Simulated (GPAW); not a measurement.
# Bands by layer and vacuum level of monolayer ZrHCl, part 2 of 2

How far below the vacuum do the levels of monolayer ZrHCl lie, and where along the normal do they sit?

GPAW 26.7.0; DFT, LDA, PAW datasets of GPAW, plane waves, scalar-relativistic.

So far: Set-up; The crystal that the slab is cut from; Relaxation; Layer-resolved bands, DOS and potential.

## (4) Layer-resolved bands, DOS and potential (continued)

The DOS has structure finer than the step of the table below, so its rows give means over 0.5 eV, whole bins alone (the curve runs from -19.1 to 1.95 eV). Peaks (eV: height): -17.15: 8.39, -6.75: 5.73, -6.35: 5.95, -5.15: 9.57, -1.75: 4.06, -0.85: 4.05, 0.55: 3.56.

The DOS by E, zero at the Fermi level; means over each step:

```tsv
E (eV)	DOS (states/eV/cell)
-18.5	0
-18.0	0.136
-17.5	3.50
-17.0	4.36
-16.5	0.00550
-16.0	0
-15.5	0
-15.0	0
-14.5	0
-14.0	0
-13.5	0
-13.0	0
-12.5	0
-12.0	0
-11.5	0
-11.0	0
-10.5	0
-10.0	0
-9.5	0
-9.0	0.00730
-8.5	0.398
-8.0	1.09
-7.5	2.48
-7.0	4.24
-6.5	5.20
-6.0	3.51
-5.5	4.65
-5.0	7.70
-4.5	2.26
-4.0	0.456
-3.5	4.0e-4
-3.0	0
-2.5	1.0e-4
-2.0	1.22
-1.5	2.00
-1.0	2.51
-0.5	1.68
0.0	1.52
0.5	3.03
1.0	2.27
1.5	1.74
```

Electrostatic potential energy averaged over the atom's compensation charge by atom:

```tsv
atom	electrostatic potential energy averaged over the atom's compensation charge (eV)
Cl1	-191
Zr2	-98
H3	-44
H4	-44
Zr5	-98
Cl6	-191
```

States with weight above 0.08 nearest the zero at K of the zone, within the window kept, -8.0 to 2.4 eV (levels that the program groups as degenerate share a row):

```tsv
E (eV)	weight, total	weight, top	weight, middle
-6.84	1.00	0.49	0.03
-6.79	1.00	0.49	0.01
-6.74	2.00	0.70	0.61
-6.14	2.00	0.90	0.21
-5.23	2.00	0.59	0.81
-1.89	1.00	0.16	0.68
0.22	1.00	0.40	0.20
0.67	1.00	0.38	0.24
2.16	2.00	0.73	0.54
2.32	1.00	0.34	0.32
```

States with weight above 0.08 nearest the zero at Γ of the zone, within the window kept, -8.0 to 2.4 eV (levels that the program groups as degenerate share a row):

```tsv
E (eV)	weight, total	weight, top	weight, middle
-7.37	1.00	0.39	0.21
-5.50	1.00	0.36	0.27
-4.63	2.00	0.98	0.04
-4.60	2.00	0.98	0.03
-4.04	1.00	0.29	0.42
-0.89	1.00	0.36	0.28
0.11	2.00	0.62	0.76
0.49	2.00	0.72	0.57
2.15	2.00	0.66	0.67
2.30	1.00	0.32	0.36
```

States with weight above 0.08 nearest the zero at M of the zone, within the window kept, -8.0 to 2.4 eV (levels that the program groups as degenerate share a row):

```tsv
E (eV)	weight, total	weight, top	weight, middle
-6.48	1.00	0.39	0.22
-6.44	1.00	0.36	0.28
-5.36	1.00	0.23	0.54
-5.21	1.00	0.32	0.37
-5.20	1.00	0.49	0.03
-5.16	1.00	0.49	0.02
-1.74	1.00	0.26	0.49
-0.94	1.00	0.38	0.24
1.03	1.00	0.19	0.61
2.29	1.00	0.37	0.27
```

The largest force component on a free atom is 0.019 eV/Å, so the atoms are at rest for these settings too.

## (5) Core levels by total-energy differences

System of this step: ZrHCl. The cell holds 24 atoms: 8 Cl, 8 Zr and 8 H. Its edges and angles: a = 6.718 Å, b = 6.718 Å, c = 21.514 Å, α = 90.0°, β = 90.0°, γ = 120.0°. It derives from ZrHCl. How the cell was made: sheets cut from a layered crystal; 1 sheet. Regions: L1, 4 atoms (4 Cl); L2, 4 atoms (4 Zr); L3, 4 atoms (4 H); mid, 4 atoms (4 H); rest, 8 atoms (4 Zr and 4 Cl). Vacuum lies along c.

One site of each element is chosen, so the run gives levels and no shifts between sites. Each chosen atom gets a core hole in a self-consistent pass of its own, in a cell repeated 2×2×1 to part the hole from its images.

run.py reads:

```python
import json
import numpy as np
from ase import Atoms
from ase.parallel import paropen
from gpaw import GPAW, PW, FermiDirac, Mixer, MixerDif, setup_paths

setup_paths.insert(0, '.')
atoms = Atoms(['Cl', 'Cl', 'Cl', 'Cl', 'Zr', 'Zr', 'Zr', 'Zr', 'H', 'H', 'H', 'H', 'H', 'H', 'H', 'H', 'Zr', 'Zr', 'Zr', 'Zr', 'Cl', 'Cl', 'Cl', 'Cl'],
              cell=[[6.718378, 0.0, 0.0], [-3.359188, 5.818286, 0.0], [0.0, 0.0, 21.514014]],
              scaled_positions=[[0.333333, 0.166667, 0.645818], [0.333333, 0.666667, 0.645818], [0.833333, 0.166667, 0.645818], [0.833333, 0.666667, 0.645818], [0.166667, 0.333333, 0.567115], [0.166667, 0.833333, 0.567115], [0.666667, 0.333333, 0.567115], [0.666667, 0.833333, 0.567115], [0.333333, 0.166667, 0.52627], [0.333333, 0.666667, 0.52627], [0.833333, 0.166667, 0.52627], [0.833333, 0.666667, 0.52627], [0.166667, 0.333333, 0.47373], [0.166667, 0.833333, 0.47373], [0.666667, 0.333333, 0.47373], [0.666667, 0.833333, 0.47373], [0.333333, 0.166667, 0.432885], [0.333333, 0.666667, 0.432885], [0.833333, 0.166667, 0.432885], [0.833333, 0.666667, 0.432885], [0.166667, 0.333333, 0.354182], [0.166667, 0.833333, 0.354182], [0.666667, 0.333333, 0.354182], [0.666667, 0.833333, 0.354182]],
              pbc=(True, True, True))
params = dict(mode=PW(500),
              xc='LDA',
              kpts={'size': (6, 6, 1), 'gamma': True},
              occupations=FermiDirac(0.05),
              nbands=-8,
              maxiter=200,
              txt='gs.txt',
              mixer=Mixer(0.05, 8, 80))
atoms.calc = calc = GPAW(**params)
atoms.get_potential_energy()
ef = calc.get_fermi_level()
nk, ns = len(calc.get_ibz_k_points()), calc.get_number_of_spins()
out = dict(free=atoms.get_potential_energy(force_consistent=True), ef=ef, nel=calc.get_number_of_electrons(), cell=atoms.cell[:], frac=atoms.get_scaled_positions(wrap=False),
           eig=[[calc.get_eigenvalues(k, s) for k in range(nk)] for s in range(ns)], forces=atoms.get_forces(apply_constraint=False))
out['v'] = calc.get_electrostatic_potential().mean(axis=(0, 1))
out['site_potential'] = calc.get_atomic_electrostatic_potentials()
e0 = out['free'] + calc.get_reference_energy()
out['levels'] = {}
for i in [0, 4]:
    hole = atoms.copy()
    hole.calc = GPAW(**{**params, 'charge': -1, 'txt': f'hole{i}.txt', 'setups': {**params.get('setups', {}), i: 'hole' + params.get('setups', {}).get(atoms[i].symbol, '')}})
    out['levels'][i] = hole.get_potential_energy(force_consistent=True) + hole.calc.get_reference_energy() - e0
    with paropen('out.json', 'w') as f:
        json.dump(out, f, default=lambda a: a.tolist())
```

Command:

```bash
> gpaw-setup -f LDA Cl > setup.log
> gpaw-setup -f LDA Zr > setup.log
> gpaw-setup -f LDA H > setup.log
> gpaw-setup -f LDA --core-hole=3d,1.0 --name=hole Zr > setup.log
> gpaw-setup -f LDA --core-hole=2p,1.0 --name=hole Cl > setup.log
> OMP_NUM_THREADS=1 mpirun -n 4 gpaw python run.py > run.log
```

Run time: 42 min. Hardware: 4 MPI ranks of Arm Neoverse V1, shared host; 2.8 h of CPU time.

This step gave:

* free energy: -139.0119 eV

Each level is the free energy with the hole less that without it. The electron goes to the Fermi level, so the difference is a binding energy from E_F. The hole's nearest image is 6.7 Å away, and the holes carry no spin, so absolute levels are rough.

```tsv
atom	region	shell	level (eV)	shift (eV)	j lines (eV)	doubts
Cl1	layer 1	2p	201.24	-	-	-
Zr5	layer 2	3d	179.31	-	-	-
```

Levels of p, d and f shells are means over their two j lines, weighted by degeneracy; the splitting comes from the atom's own solve. 

## (6) Constant-energy maps

System of this step: ZrHCl. The cell holds 6 atoms: 2 Cl, 2 Zr and 2 H. Its edges and angles: a = 3.359 Å, b = 3.359 Å, c = 21.514 Å, α = 90.0°, β = 90.0°, γ = 120.0°. It derives from ZrHCl. How the cell was made: sheets cut from a layered crystal; 1 sheet. Regions: L1, 1 atom (1 Cl); L2, 1 atom (1 Zr); L3, 1 atom (1 H); mid, 1 atom (1 H); rest, 2 atoms (1 Zr and 1 Cl). Vacuum lies along c.

Analysers record intensity over the zone at fixed energy, so the same weights are taken on a square grid of wave vectors.

run.py reads:

```python
import json
import numpy as np
from ase import Atoms
from ase.parallel import paropen
from gpaw import GPAW, PW, FermiDirac, Mixer, MixerDif, setup_paths

atoms = Atoms(['Cl', 'Zr', 'H', 'H', 'Zr', 'Cl'],
              cell=[[3.359189, 0.0, 0.0], [-1.679594, 2.909143, 0.0], [0.0, 0.0, 21.514014]],
              scaled_positions=[[0.666667, 0.333333, 0.645818], [0.333334, 0.666666, 0.567115], [0.666667, 0.333333, 0.52627], [0.333333, 0.666667, 0.47373], [0.666666, 0.333334, 0.432885], [0.333333, 0.666667, 0.354182]],
              pbc=(True, True, True))
params = dict(mode=PW(500),
              xc='LDA',
              kpts={'size': (12, 12, 1), 'gamma': True},
              occupations=FermiDirac(0.05),
              nbands=-8,
              maxiter=200,
              txt='gs.txt',
              mixer=Mixer(0.05, 8, 80))
atoms.calc = calc = GPAW(**params)
atoms.get_potential_energy()
ef = calc.get_fermi_level()
nk, ns = len(calc.get_ibz_k_points()), calc.get_number_of_spins()
out = dict(free=atoms.get_potential_energy(force_consistent=True), ef=ef, nel=calc.get_number_of_electrons(), cell=atoms.cell[:], frac=atoms.get_scaled_positions(wrap=False),
           eig=[[calc.get_eigenvalues(k, s) for k in range(nk)] for s in range(ns)], forces=atoms.get_forces(apply_constraint=False))
out['v'] = calc.get_electrostatic_potential().mean(axis=(0, 1))
kpts = [[0.284128, -0.262027, 0.0], [0.355716, -0.297821, 0.0], [0.427303, -0.333614, 0.0], [0.49889, -0.369408, 0.0], ..., [0.0, 0.0, 0.0]]  # list cut here
bands = calc.fixed_density(kpts=kpts, symmetry='off', txt='bands.txt', convergence={'bands': -2})
out['band_e'] = [[bands.get_eigenvalues(k, s) for k in range(len(kpts))] for s in range(ns)]
bands.write('bands.gpw', mode='all')
with paropen('out.json', 'w') as f:
    json.dump(out, f, default=lambda a: a.tolist())
```

Command:

```bash
> OMP_NUM_THREADS=1 mpirun -n 4 gpaw python run.py > run.log
```

It took 3.4 min on 4 MPI ranks; 13 min of CPU time.

This step gave:

* free energy: -34.75 eV

A(k, E = +0.00 eV), top over kx and ky. Zero: Fermi level; centre [0, 0, 0]; axes [1, 0, 0], [0, 1, 0].

Values in eV⁻¹, 12 rows by 16 columns, each cell a mean:
```
0.09 0.05 0.05 0.25 0.57 0.30 0.05 0.02 0.02 0.05 0.30 0.57 0.25 0.05 0.05 0.09
0.64 0.14 0.10 0.88 0.75 0.42 0.06 0.02 0.02 0.06 0.42 0.75 0.88 0.10 0.14 0.64
0.06 0.04 0.04 0.18 0.50 0.25 0.05 0.02 0.02 0.05 0.25 0.50 0.18 0.04 0.04 0.06
0.03 0.02 0.02 0.02 0.04 0.10 0.28 0.06 0.06 0.28 0.10 0.04 0.02 0.02 0.02 0.03
0.10 0.06 0.03 0.02 0.03 0.07 0.91 0.76 0.76 0.91 0.07 0.03 0.02 0.03 0.06 0.10
0.92 0.71 0.24 0.08 0.26 0.41 0.65 1.01 1.01 0.65 0.41 0.26 0.08 0.24 0.71 0.92
0.92 0.71 0.24 0.08 0.26 0.41 0.65 1.01 1.01 0.65 0.41 0.26 0.08 0.24 0.71 0.92
0.10 0.06 0.03 0.02 0.03 0.07 0.91 0.76 0.76 0.91 0.07 0.03 0.02 0.03 0.06 0.10
0.03 0.02 0.02 0.02 0.04 0.10 0.28 0.06 0.06 0.28 0.10 0.04 0.02 0.02 0.02 0.03
0.06 0.04 0.04 0.18 0.50 0.25 0.05 0.02 0.02 0.05 0.25 0.50 0.18 0.04 0.04 0.06
0.64 0.14 0.10 0.88 0.75 0.42 0.06 0.02 0.02 0.06 0.42 0.75 0.88 0.10 0.14 0.64
0.09 0.05 0.05 0.25 0.57 0.30 0.05 0.02 0.02 0.05 0.30 0.57 0.25 0.05 0.05 0.09
```
Columns: kx (Å⁻¹) from -1.34 to 1.34; rows upwards: ky (Å⁻¹) from -1.34 to 1.34.

A(k, E = -0.50 eV), top over kx and ky. Zero: Fermi level; centre [0, 0, 0]; axes [1, 0, 0], [0, 1, 0].

Ten even steps from '_' (0.03 eV⁻¹) to '@' (1.50 eV⁻¹):
```
______::##..__--..______..--__..##::______
____..++________==______==________++..____
..__==..________**______**________..==__..
____..##________==______==________##..____
______..@@....++..______..++....@@..______
__________..----__________----..__________
__________________________________________
==::____________..........____________::==
__..%%..________::==--==::________..%%..__
______**..____..@@______@@..____..**______
______..==__..--::______::--..__==..______
______**..____..@@______@@..____..**______
__..%%..________::==--==::________..%%..__
==::____________..........____________::==
__________________________________________
__________..----__________----..__________
______..@@....++..______..++....@@..______
____..##________==______==________##..____
..__==..________**______**________..==__..
____..++________==______==________++..____
______::##..__--..______..--__..##::______
```
Columns: kx (Å⁻¹) from -1.34 to 1.34; rows upwards: ky (Å⁻¹) from -1.34 to 1.34.

Levels are drawn here with a half width of 0.08 eV, so heights of A(k,E) don't compare between steps with other widths.

In the map at +0.00 eV the intensity peaks 1.07 Å⁻¹ from the map's centre (the map runs past the first zone), and 16 % of the points pass 30 % of that peak; the grid step of 0.13 Å⁻¹ is coarse against sharp contours.

## (7) Other settings

This step: DFT, LDA, PAW datasets of GPAW, plane waves, scalar-relativistic; changed: kpts = [8, 8, 1] (GPAW 26.7.0).

Other settings are tried.

run.py: that of step 6 with these lines changed.

```diff
@@ -12,3 +12,3 @@
               xc='LDA',
-              kpts={'size': (12, 12, 1), 'gamma': True},
+              kpts={'size': (8, 8, 1), 'gamma': True},
               occupations=FermiDirac(0.05),
@@ -25,6 +25,5 @@
 out['v'] = calc.get_electrostatic_potential().mean(axis=(0, 1))
-kpts = [[0.284128, -0.262027, 0.0], [0.355716, -0.297821, 0.0], [0.427303, -0.333614, 0.0], [0.49889, -0.369408, 0.0], ..., [0.0, 0.0, 0.0]]  # list cut here
-bands = calc.fixed_density(kpts=kpts, symmetry='off', txt='bands.txt', convergence={'bands': -2})
-out['band_e'] = [[bands.get_eigenvalues(k, s) for k in range(len(kpts))] for s in range(ns)]
-bands.write('bands.gpw', mode='all')
+dos = calc.dos(shift_fermi_level=False)
+e = ef + np.arange(-30, 12, 0.05)
+out['e'], out['dos'] = e - ef, dos.raw_dos(e, width=0.15)
 with paropen('out.json', 'w') as f:
```

It took 38 s on 4 MPI ranks; 2.6 min of CPU time.

The setting was moved on purpose (kpts = [8, 8, 1]), yet the run converged, and its energy lies within 1 meV an atom of the base run's, at the same geometry.

Side by side:

```tsv
quantity	this run	sound run	difference
free energy (eV)	-34.758	-34.753	-0.00450
Fermi energy (eV)	1.0897	1.1099	-0.0202
work function, upper face (eV)	4.058	4.0323	0.0257
work function, lower face (eV)	4.058	4.0323	0.0257
DOS at the Fermi level (states/eV/cell)	1.606	1.833	-0.227
```

## (8) Summary of results

* work function: 4.03 eV

What this shows: The Fermi level of monolayer ZrHCl lies 4.03 eV below the vacuum. The structure comes from a computed Materials Project entry, not from a measurement. The in-plane lattice is the parent's, not this functional's own. Small or evenly spaced maxima in the DOS and spectra can be ripples of the k-mesh.

[Logs are printed without paths, hosts, clocks, repeated set-up lines and the standing remarks that a program may print on its own settings, such as how far it seeks lower states.]

[Hosts, paths, dates, database ids (printed as entryN), source tags and the programs' standing remarks are cut or masked in the printed files.]

[Maps of the electrostatic potential energy from the unnamed code leave out the sawtooth potential of an applied field or a dipole correction, so their vacuum need not be flat; work functions include it.]
